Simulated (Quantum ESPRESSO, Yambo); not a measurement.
# CaF2 (Fluorite): a self-consistent loop beyond G0W0, cycle by cycle, part 2 of 2

Wanted: G0W0 and self-consistent gaps of CaF2 (Fluorite).

Quantum ESPRESSO 7.5 and Yambo 5.3.0; PBE and many-body steps on it, plane waves. Known limits of the many-body steps: not at the basis limit; coarse k mesh.

So far. Step 5 (evGW0, cycle 1): Against G0W0 in Yambo (4×4×4 mesh, 141 bands, screening to 204.1 eV, Godby-Needs plasmon pole), the gap moves by +0.326 eV. Step 6 (evGW0, cycle 2): Against the cycle before, the gap moves by +0.036 eV.

## (7) evGW0, cycle 3

Level of this step: evGW0 on PBE, plane waves, norm-conserving pseudopotentials (Yambo).

gw5.in reads:

```
HF_and_locXC
gw0
dyson
ppa
em1d
rim_cut
RandQpts= 1000000
RandGvec= 1 RL
EXXRLvcs= 72 Ry
VXCRLvcs= 288 Ry
Chimod= "HARTREE"
% BndsRnXp
 1 | 141 |
%
NGsBlkXp= 15 Ry
% LongDrXp
 1 | 1 | 1 |
%
% GbndRnge
 1 | 141 |
%
DysSolver= "n"
ExtendOut
PPAPntXp= 27.21138 eV
% QPkrange
 1 | 8 | 7 | 17 |
%
GfnQPdb= "E < ./gw4_fix/ndb.QP"
```

The run is started by

```sh
$ OMP_NUM_THREADS=1 mpirun -n 8 yambo -F gw5.in -J gw5,gw1_W -C gw5 > gw5.log
```

What it wrote:

```text
 Yambo, version 5.3.0

 [02] CORE Variables Setup
 =========================

  [... cell, symmetries and grids as in the set-up ...]

  [02.05] Energies & Occupations
  ==============================

  [X] === General ===
  [X] Electronic Temperature                        :  0.000000  0.000000 [eV K]
  [X] Bosonic    Temperature                        :  0.000000  0.000000 [eV K]
  [X] Finite Temperature mode                       : no
  [X] El. density                                   :  0.58914E+24 [cm-3]
[...]
Sx RL components                                 :  2837

   QP @ state[ 1 ] K range                          :   1   8
   QP @ state[ 1 ] b range                          :   7  17
   GF energies kind                                 : Perdew, Burke & Ernzerhof(X)+Perdew, Burke & Ernzerhof(C)+ E < ./gw2/ndb.QP + @E Fit+ E < ./gw3_fix/
   GF WF`s kind                                     : Perdew, Burke & Ernzerhof(X)+Perdew, Burke & Ernzerhof(C)
   Xs energies kind                                 : Perdew, Burke & Ernzerhof(X)+Perdew, Burke & Ernzerhof(C)
   Xs WF`s kind                                     : Perdew, Burke & Ernzerhof(X)+Perdew, Burke & Ernzerhof(C)

 [13] Game Over & Game summary
```

Numbers from this step:

```
quasiparticle gap on the mesh                         : 10.66 eV
gap of the density functional on the mesh             : 7.332 eV
k of the valence top                                  : 0, -0.5, -0.5
k of the conduction bottom                            : 0, 0, 0
least direct quasiparticle gap on the computed points : 10.99 eV
```

Against the cycle before, the gap moves by +0.004 eV.

The program's own table gives 10.938 eV, which is too large where the input levels are shifted: this version takes Σc at the unshifted level E₀, yet steps from the shifted one. The value above is the Newton step from E₀, E₀ + Z(Σc + Σx − Vxc), rebuilt from the printed columns.

## (8) evGW, cycle 1

This step: evGW on PBE, plane waves, norm-conserving pseudopotentials.

gw6.in, as its differences from gw5.in of step 7:

```diff
@@ -27,2 +27,3 @@
 %
-GfnQPdb= "E < ./gw4_fix/ndb.QP"
+GfnQPdb= "E < ./gw2/ndb.QP"
+XfnQPdb= "E < ./gw2/ndb.QP"
```

The run is started by

```sh
$ OMP_NUM_THREADS=1 mpirun -n 8 yambo -F gw6.in -J gw6 -C gw6 > gw6.log
```

What it wrote:

```text
 Yambo, version 5.3.0

 [02] CORE Variables Setup
 =========================

  [... cell, symmetries and grids as in the set-up ...]

  [02.05] Energies & Occupations
  ==============================

  [X] === General ===
  [X] Electronic Temperature                        :  0.000000  0.000000 [eV K]
  [X] Bosonic    Temperature                        :  0.000000  0.000000 [eV K]
  [X] Finite Temperature mode                       : no
  [X] El. density                                   :  0.58914E+24 [cm-3]
[...]
Sx RL components                                 :  2837

   QP @ state[ 1 ] K range                          :   1   8
   QP @ state[ 1 ] b range                          :   7  17
   GF energies kind                                 : Perdew, Burke & Ernzerhof(X)+Perdew, Burke & Ernzerhof(C)+ E < ./gw2/ndb.QP + @E Fit
   GF WF`s kind                                     : Perdew, Burke & Ernzerhof(X)+Perdew, Burke & Ernzerhof(C)
   Xs energies kind                                 : Perdew, Burke & Ernzerhof(X)+Perdew, Burke & Ernzerhof(C)
   Xs WF`s kind                                     : Perdew, Burke & Ernzerhof(X)+Perdew, Burke & Ernzerhof(C)

 [15] Game Over & Game summary
```

This step gave:

| Quantity | Value |
| --- | --- |
| quasiparticle gap on the mesh | 11.83 eV |
| gap of the density functional on the mesh | 7.332 eV |
| k of the valence top | 0, -0.5, -0.5 |
| k of the conduction bottom | 0, 0, 0 |
| least direct quasiparticle gap on the computed points | 12.17 eV |

Against G0W0 in Yambo (4×4×4 mesh, 141 bands, screening to 204.1 eV, Godby-Needs plasmon pole), the gap moves by +1.543 eV.

The program's own table gives 12.026 eV, which is too large where the input levels are shifted: this version takes Σc at the unshifted level E₀, yet steps from the shifted one. The value above is the Newton step from E₀, E₀ + Z(Σc + Σx − Vxc), rebuilt from the printed columns.

## (9) evGW, cycle 2

gw7.in, as its differences from gw6.in of step 8:

```diff
@@ -27,3 +27,3 @@
 %
-GfnQPdb= "E < ./gw2/ndb.QP"
-XfnQPdb= "E < ./gw2/ndb.QP"
+GfnQPdb= "E < ./gw6_fix/ndb.QP"
+XfnQPdb= "E < ./gw6_fix/ndb.QP"
```

The run is started by

```sh
$ OMP_NUM_THREADS=1 mpirun -n 8 yambo -F gw7.in -J gw7 -C gw7 > gw7.log
```

What it wrote:

```text
 Yambo, version 5.3.0

 [02] CORE Variables Setup
 =========================

  [... cell, symmetries and grids as in the set-up ...]

  [02.05] Energies & Occupations
  ==============================

  [X] === General ===
  [X] Electronic Temperature                        :  0.000000  0.000000 [eV K]
  [X] Bosonic    Temperature                        :  0.000000  0.000000 [eV K]
  [X] Finite Temperature mode                       : no
  [X] El. density                                   :  0.58914E+24 [cm-3]
[...]
Sx RL components                                 :  2837

   QP @ state[ 1 ] K range                          :   1   8
   QP @ state[ 1 ] b range                          :   7  17
   GF energies kind                                 : Perdew, Burke & Ernzerhof(X)+Perdew, Burke & Ernzerhof(C)+ E < ./gw2/ndb.QP + @E Fit+ E < ./gw6_fix/
   GF WF`s kind                                     : Perdew, Burke & Ernzerhof(X)+Perdew, Burke & Ernzerhof(C)
   Xs energies kind                                 : Perdew, Burke & Ernzerhof(X)+Perdew, Burke & Ernzerhof(C)
   Xs WF`s kind                                     : Perdew, Burke & Ernzerhof(X)+Perdew, Burke & Ernzerhof(C)

 [15] Game Over & Game summary
```

Numbers from this step:

| Item | Value |
| --- | --- |
| quasiparticle gap on the mesh | 12.26 eV |
| gap of the density functional on the mesh | 7.332 eV |
| k of the valence top | 0, -0.5, -0.5 |
| k of the conduction bottom | 0, 0, 0 |
| least direct quasiparticle gap on the computed points | 12.60 eV |

Against the cycle before, the gap moves by +0.430 eV.

The program's own table gives 12.511 eV, which is too large where the input levels are shifted: this version takes Σc at the unshifted level E₀, yet steps from the shifted one. The value above is the Newton step from E₀, E₀ + Z(Σc + Σx − Vxc), rebuilt from the printed columns.

## (10) evGW, cycle 3

gw8.in, as its differences from gw7.in of step 9:

```diff
@@ -27,3 +27,3 @@
 %
-GfnQPdb= "E < ./gw6_fix/ndb.QP"
-XfnQPdb= "E < ./gw6_fix/ndb.QP"
+GfnQPdb= "E < ./gw7_fix/ndb.QP"
+XfnQPdb= "E < ./gw7_fix/ndb.QP"
```

The run is started by

```sh
$ OMP_NUM_THREADS=1 mpirun -n 8 yambo -F gw8.in -J gw8 -C gw8 > gw8.log
```

What it wrote:

```text
 Yambo, version 5.3.0

 [02] CORE Variables Setup
 =========================

  [... cell, symmetries and grids as in the set-up ...]

  [02.05] Energies & Occupations
  ==============================

  [X] === General ===
  [X] Electronic Temperature                        :  0.000000  0.000000 [eV K]
  [X] Bosonic    Temperature                        :  0.000000  0.000000 [eV K]
  [X] Finite Temperature mode                       : no
  [X] El. density                                   :  0.58914E+24 [cm-3]
[...]
Sx RL components                                 :  2837

   QP @ state[ 1 ] K range                          :   1   8
   QP @ state[ 1 ] b range                          :   7  17
   GF energies kind                                 : Perdew, Burke & Ernzerhof(X)+Perdew, Burke & Ernzerhof(C)+ E < ./gw2/ndb.QP + @E Fit+ E < ./gw6_fix/
   GF WF`s kind                                     : Perdew, Burke & Ernzerhof(X)+Perdew, Burke & Ernzerhof(C)
   Xs energies kind                                 : Perdew, Burke & Ernzerhof(X)+Perdew, Burke & Ernzerhof(C)
   Xs WF`s kind                                     : Perdew, Burke & Ernzerhof(X)+Perdew, Burke & Ernzerhof(C)

 [15] Game Over & Game summary
```

This step gave:

```yaml
quasiparticle_gap_on_the_mesh: 12.36 eV
gap_of_the_density_functional_on_the_mesh: 7.332 eV
k_of_the_valence_top: 0, -0.5, -0.5
k_of_the_conduction_bottom: 0, 0, 0
least_direct_quasiparticle_gap_on_the_computed_points: 12.69 eV
```

Against the cycle before, the gap moves by +0.096 eV.

The program's own table gives 12.621 eV, which is too large where the input levels are shifted: this version takes Σc at the unshifted level E₀, yet steps from the shifted one. The value above is the Newton step from E₀, E₀ + Z(Σc + Σx − Vxc), rebuilt from the printed columns.

## (11) evGW, cycle 4

gw9.in, as its differences from gw8.in of step 10:

```diff
@@ -27,3 +27,3 @@
 %
-GfnQPdb= "E < ./gw7_fix/ndb.QP"
-XfnQPdb= "E < ./gw7_fix/ndb.QP"
+GfnQPdb= "E < ./gw8_fix/ndb.QP"
+XfnQPdb= "E < ./gw8_fix/ndb.QP"
```

The run is started by

```sh
$ OMP_NUM_THREADS=1 mpirun -n 8 yambo -F gw9.in -J gw9 -C gw9 > gw9.log
```

What it wrote:

```text
 Yambo, version 5.3.0

 [02] CORE Variables Setup
 =========================

  [... cell, symmetries and grids as in the set-up ...]

  [02.05] Energies & Occupations
  ==============================

  [X] === General ===
  [X] Electronic Temperature                        :  0.000000  0.000000 [eV K]
  [X] Bosonic    Temperature                        :  0.000000  0.000000 [eV K]
  [X] Finite Temperature mode                       : no
  [X] El. density                                   :  0.58914E+24 [cm-3]
[...]
Sx RL components                                 :  2837

   QP @ state[ 1 ] K range                          :   1   8
   QP @ state[ 1 ] b range                          :   7  17
   GF energies kind                                 : Perdew, Burke & Ernzerhof(X)+Perdew, Burke & Ernzerhof(C)+ E < ./gw2/ndb.QP + @E Fit+ E < ./gw6_fix/
   GF WF`s kind                                     : Perdew, Burke & Ernzerhof(X)+Perdew, Burke & Ernzerhof(C)
   Xs energies kind                                 : Perdew, Burke & Ernzerhof(X)+Perdew, Burke & Ernzerhof(C)
   Xs WF`s kind                                     : Perdew, Burke & Ernzerhof(X)+Perdew, Burke & Ernzerhof(C)

 [15] Game Over & Game summary
```

Numbers from this step:

```
quasiparticle gap on the mesh                         : 12.38 eV
gap of the density functional on the mesh             : 7.332 eV
k of the valence top                                  : 0, -0.5, -0.5
k of the conduction bottom                            : 0, 0, 0
least direct quasiparticle gap on the computed points : 12.71 eV
```

Against the cycle before, the gap moves by +0.020 eV.

The program's own table gives 12.644 eV, which is too large where the input levels are shifted: this version takes Σc at the unshifted level E₀, yet steps from the shifted one. The value above is the Newton step from E₀, E₀ + Z(Σc + Σx − Vxc), rebuilt from the printed columns.

## (12) Side by side

```
           run   mesh  bands  screening cutoff (eV)  DFT gap (eV)  gap on the mesh (eV)  direct (eV)
          G0W0  4×4×4    141                  204.1         7.332                10.291       10.615
evGW0, cycle 1  4×4×4    141                  204.1         7.332                10.618       10.950
evGW0, cycle 2  4×4×4    141                  204.1         7.332                10.653       10.987
evGW0, cycle 3  4×4×4    141                  204.1         7.332                10.657       10.991
 evGW, cycle 1  4×4×4    141                  204.1         7.332                11.835       12.167
 evGW, cycle 2  4×4×4    141                  204.1         7.332                12.264       12.598
 evGW, cycle 3  4×4×4    141                  204.1         7.332                12.360       12.694
 evGW, cycle 4  4×4×4    141                  204.1         7.332                12.381       12.715
```

## (13) Results

```
G0W0           : 10.291 eV
evGW0, cycle 1 : 10.618 eV
evGW0, cycle 2 : 10.653 eV
evGW0, cycle 3 : 10.657 eV
evGW, cycle 1  : 11.835 eV
evGW, cycle 2  : 12.264 eV
evGW, cycle 3  : 12.360 eV
evGW, cycle 4  : 12.381 eV
known limits   : not at the basis limit; coarse k mesh
```

**Reading.** evGW0 ends at 10.66 eV, +0.37 eV from G0W0, after 3 cycles; the last moved the gap by 0.004 eV. evGW ends at 12.38 eV, +2.09 eV from G0W0, after 4 cycles; the last moved the gap by 0.020 eV. Bands and cutoff are finite, so the gap is not at the basis limit. The miss can reach some tenths of an eV and take either sign; the mesh is an error of its own. The 4×4×4 mesh is coarse for this cell, which bears on the long-range parts of exchange and screening.

[Paths, hosts, dates, memory and timing lines, banners, echoed tables and standing remarks are left out of the program output.]

[Logs are printed without paths, hosts, clocks, repeated set-up lines and the standing remarks that a program may print on its own settings, such as how far it seeks lower states.]

[Runs of the session that timed out or met a known fault of the program may be left out.]

[Hosts, paths, dates, database ids (printed as entryN), source tags and the programs' standing remarks are cut or masked in the printed files.]
